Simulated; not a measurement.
# MnPd: which magnetic order is lowest, part 2 of 2

Does MnPd prefer parallel or opposed moments?

Plane-wave spin-polarised DFT; first run at PBEsol; each input names its own settings.

So far, largest site moment (μB): step 2 (start 1: ferro +) 3.86; step 3 (order 2, typed as antiferro q=(1/2,1/2,1/2) +−) 3.80; step 4 (run 3 (antiferro q=(1/2,1/2,0) +−)) 3.81; step 5 (run 4 (antiferro q=(0,1/2,1/2) +−)) 3.83.

## (6) Start 5: antiferro q=(0,1/2,0) +−

Level of this step: PBEsol; plane-wave spin-polarised DFT, collinear, default PAW files, self-consistent single point.

This order needs a doubled cell of 4 atoms.

This run holds the same structure in another cell (c 4.597 → 3.585 Å, α 51.3 → 90.0°).

File input.yaml:

```yaml
crystal:
  lattice:
    - [2.877, 0.0, 0.0]
    - [0.0, 5.754, 0.0]
    - [0.0, 0.0, 3.585]
  atoms:
    - { symbol: Mn, position: [0.0, 0.0, 0.0], spin: 3.5 }
    - { symbol: Mn, position: [0.0, 0.5, 0.0], spin: -3.5 }
    - { symbol: Pd, position: [0.5, 0.25, 0.5] }
    - { symbol: Pd, position: [0.5, 0.75, 0.5] }
magnetization:
  spin_polarized: true
kpoints:
  mp_grid: { grid: [14, 7, 10] }
hamiltonian:
  xc: pbesol
scf:
  occupations: { method: fermi_dirac, width: 0.1 }
  lower_state_search: "off"
checkpoint:
  write: ground.run
  compress: false
  write_wavefunctions: false
  write_every: 100000
```

On the command line:

```console
$ dft run input.yaml --threads 4 --pin off --max-ram 8192MiB --backend cpu --events-out ev --progress --plain --runs-dir out
```

Numbers of over 12 decimals in the logs are rounded to 6 here.

The program printed:

```text
[...]
Crystal: 4 atoms, lattice volume = 59.347 Å³
Basis set: ecut = 420 eV, 1157 PW (Γ)
Bands: 44, of which v1, the nominal top of the filled ones, is band 33 counted from 1 (32 counted from 0)
Symmetry: 8 space group operations
[...]
k-points: 192 of 980
[...]
Starting moments: Σ|m| = 7 μB on 2 of 4 sites
[...]
Absolute magnetization: 8.1840 μB (∫|ρ↑−ρ↓|, with the PAW one-centre terms)
[...]
Per-site moments (μB) at R_I (Å): [(3.816480, 1.118447), (-3.816480, 1.118447), (2.7323594905397285e-17, 1.118447), (-1.6759785956189882e-17, 1.118447)]
Free energy (F): -21551.307015 eV
[...]
Internal energy: -21551.249288 eV  (E = F + TS)
E sigma→0 (E₀):  -21551.278152 eV
Entropy (-TS):   -0.057727 eV (-14.432 meV/atom)
Fermi energy:    17.241447 eV
[...]
[key lines of the parts left out:]
SCF converged after 12 iterations
Magnetization: 0.0000 μB (33.0000 up, 33.0000 down)
```

Run time: 7.8 s. Hardware: 4 threads of Arm Neoverse V1, shared host; peak memory 0.78 GiB; 30 s of CPU time.

The run ends antiferromagnetic, with moments up to 3.82 μB, 63.3 meV an atom below the first run in free energy.

## (7) Run 6 (antiferro q=(0,0,1/2) +−)

The cell is doubled to 4 atoms to hold this order.

This run holds the same structure in another cell (b 5.754 → 2.877 Å, c 3.585 → 7.170 Å).

input.yaml, the sections that differ from step 6:

```yaml
crystal:
  lattice:
    - [2.877, 0.0, 0.0]
    - [0.0, 2.877, 0.0]
    - [0.0, 0.0, 7.17]
  atoms:
    - { symbol: Mn, position: [0.0, 0.0, 0.0], spin: 3.5 }
    - { symbol: Mn, position: [0.0, 0.0, 0.5], spin: -3.5 }
    - { symbol: Pd, position: [0.5, 0.5, 0.25] }
    - { symbol: Pd, position: [0.5, 0.5, 0.75] }
kpoints:
  mp_grid: { grid: [14, 14, 5] }
# magnetization, hamiltonian, scf, checkpoint: as in step 6
```

The program printed:

```text
[...]
Crystal: 4 atoms, lattice volume = 59.347 Å³
Basis set: ecut = 420 eV, 1155 PW (Γ)
Bands: 44, of which v1, the nominal top of the filled ones, is band 33 counted from 1 (32 counted from 0)
Symmetry: 16 space group operations
[...]
k-points: 108 of 980
[...]
Starting moments: Σ|m| = 7 μB on 2 of 4 sites
[...]
Absolute magnetization: 8.2845 μB (∫|ρ↑−ρ↓|, with the PAW one-centre terms)
[...]
Per-site moments (μB) at R_I (Å): [(3.852420, 1.118447), (-3.852420, 1.118447), (-7.427012851775775e-17, 1.118447), (9.618941977518556e-17, 1.118447)]
Free energy (F): -21551.032066 eV
[...]
Internal energy: -21550.940786 eV  (E = F + TS)
E sigma→0 (E₀):  -21550.986426 eV
Entropy (-TS):   -0.091280 eV (-22.820 meV/atom)
Fermi energy:    17.330678 eV
[...]
[key lines of the parts left out:]
SCF converged after 12 iterations
Magnetization: 0.0000 μB (33.0000 up, 33.0000 down)
```

The job ended after 4.4 s (4 threads; peak memory 0.59 GiB).

The run ends antiferromagnetic, with moments up to 3.85 μB, 5.49 meV an atom above the first run in free energy.

## (8) The states side by side

Lowest of the starts tried; no proof of the ground state. Ranking, by row:

```
                 typed order        final state  order kept  energy over the lowest (meV an atom)  energy (meV a magnetic atom)  largest moment (μB)  net moment (μB a cell)  atoms
  antiferro q=(1/2,1/2,0) +-  antiferromagnetic         yes                                     0                             0                3.813                       0      4
antiferro q=(1/2,1/2,1/2) +-  antiferromagnetic         yes                                 47.66                         95.31                3.797                       0      4
    antiferro q=(0,1/2,0) +-  antiferromagnetic         yes                                 73.42                         146.8                3.816                       0      4
  antiferro q=(0,1/2,1/2) +-  antiferromagnetic         yes                                 125.2                         250.4                3.828                       0      4
                     ferro +      ferromagnetic         yes                                 136.7                         273.3                3.863                   4.343      2
    antiferro q=(0,0,1/2) +-  antiferromagnetic         yes                                 142.2                         284.3                3.852                       0      4
```

## (9) Do the couplings give these energies?

Couplings from a run on the lowest state (constrained moments), the nearest shells, then any above a tenth of the largest J:

```
 pair  distance (Å)  mean J (meV)  range within the shell (meV)
Mn–Mn          2.88         -23.3                             0
Mn–Mn          3.58          12.4                             0
Mn–Mn          4.07          3.46                             0
Mn–Mn          4.60         -2.78                             0
Mn–Mn          5.42         -2.60                             0
Mn–Mn          5.75          2.69                             0
Mn–Mn          6.43        0.0595                             0
Mn–Mn          6.78         0.707                             0
```

With E = −Σ J e·e over ordered pairs, summed pair by pair out to 11.13 Å, the orders cost (meV a magnetic atom):

```
                 typed order  self-consistent  from the couplings
  antiferro q=(1/2,1/2,0) +-              0.0                 0.0
antiferro q=(1/2,1/2,1/2) +-             95.3                70.8
    antiferro q=(0,1/2,0) +-            146.8               112.6
  antiferro q=(0,1/2,1/2) +-            250.4               209.5
                     ferro +            273.3               240.8
    antiferro q=(0,0,1/2) +-            284.3               213.2
```

## (10) What came out

```json
{
  "lowest state found": "antiferromagnetic (typed antiferro q=(1/2,1/2,0) +−)",
  "largest site moment in that state": "3.81 μB",
  "net moment a cell in that state": "0 μB",
  "next state": "antiferromagnetic, 95.3 meV a magnetic atom higher"
}
```

What this shows: Of the runs that finished, the antiferromagnetic state from the start «antiferro q=(1/2,1/2,0) +−» lies lowest, with moments up to 3.81 μB, 95 meV a magnetic atom below the next, another antiferromagnetic state. The moments on Mn change by no more than 2 % between the orders, so they keep their size. The couplings rank the orders otherwise than the self-consistent runs; why was not tested.

What this leaves open: The k meshes of the cells are not all equivalent, which blurs small differences. Only free energies at a smearing of 0.1 eV are compared; with states at the Fermi level the differences shift at zero width. Only 6 distinct end states were reached, which is no proof of the ground state: further patterns and wavevectors are not in the ranking. The cell is a database entry; whether it is the phase that this substance takes at low temperature was not checked, so the results belong to this structure alone. The program's own search for lower states was off in the run that this rests on.

[Logs and program files are shortened in this print: banners, set-up blocks, solver, clock and traceback lines can be left out without a mark of their own.]

[Logs are printed without paths, hosts, clocks, repeated set-up lines and the standing remarks that a program may print on its own settings, such as how far it seeks lower states.]

[Hosts, paths, dates, database ids (printed as entryN), source tags and the programs' standing remarks are cut or masked in the printed files.]

[Where a cell is said to come from a database of computed structures, the database is the Materials Project.]
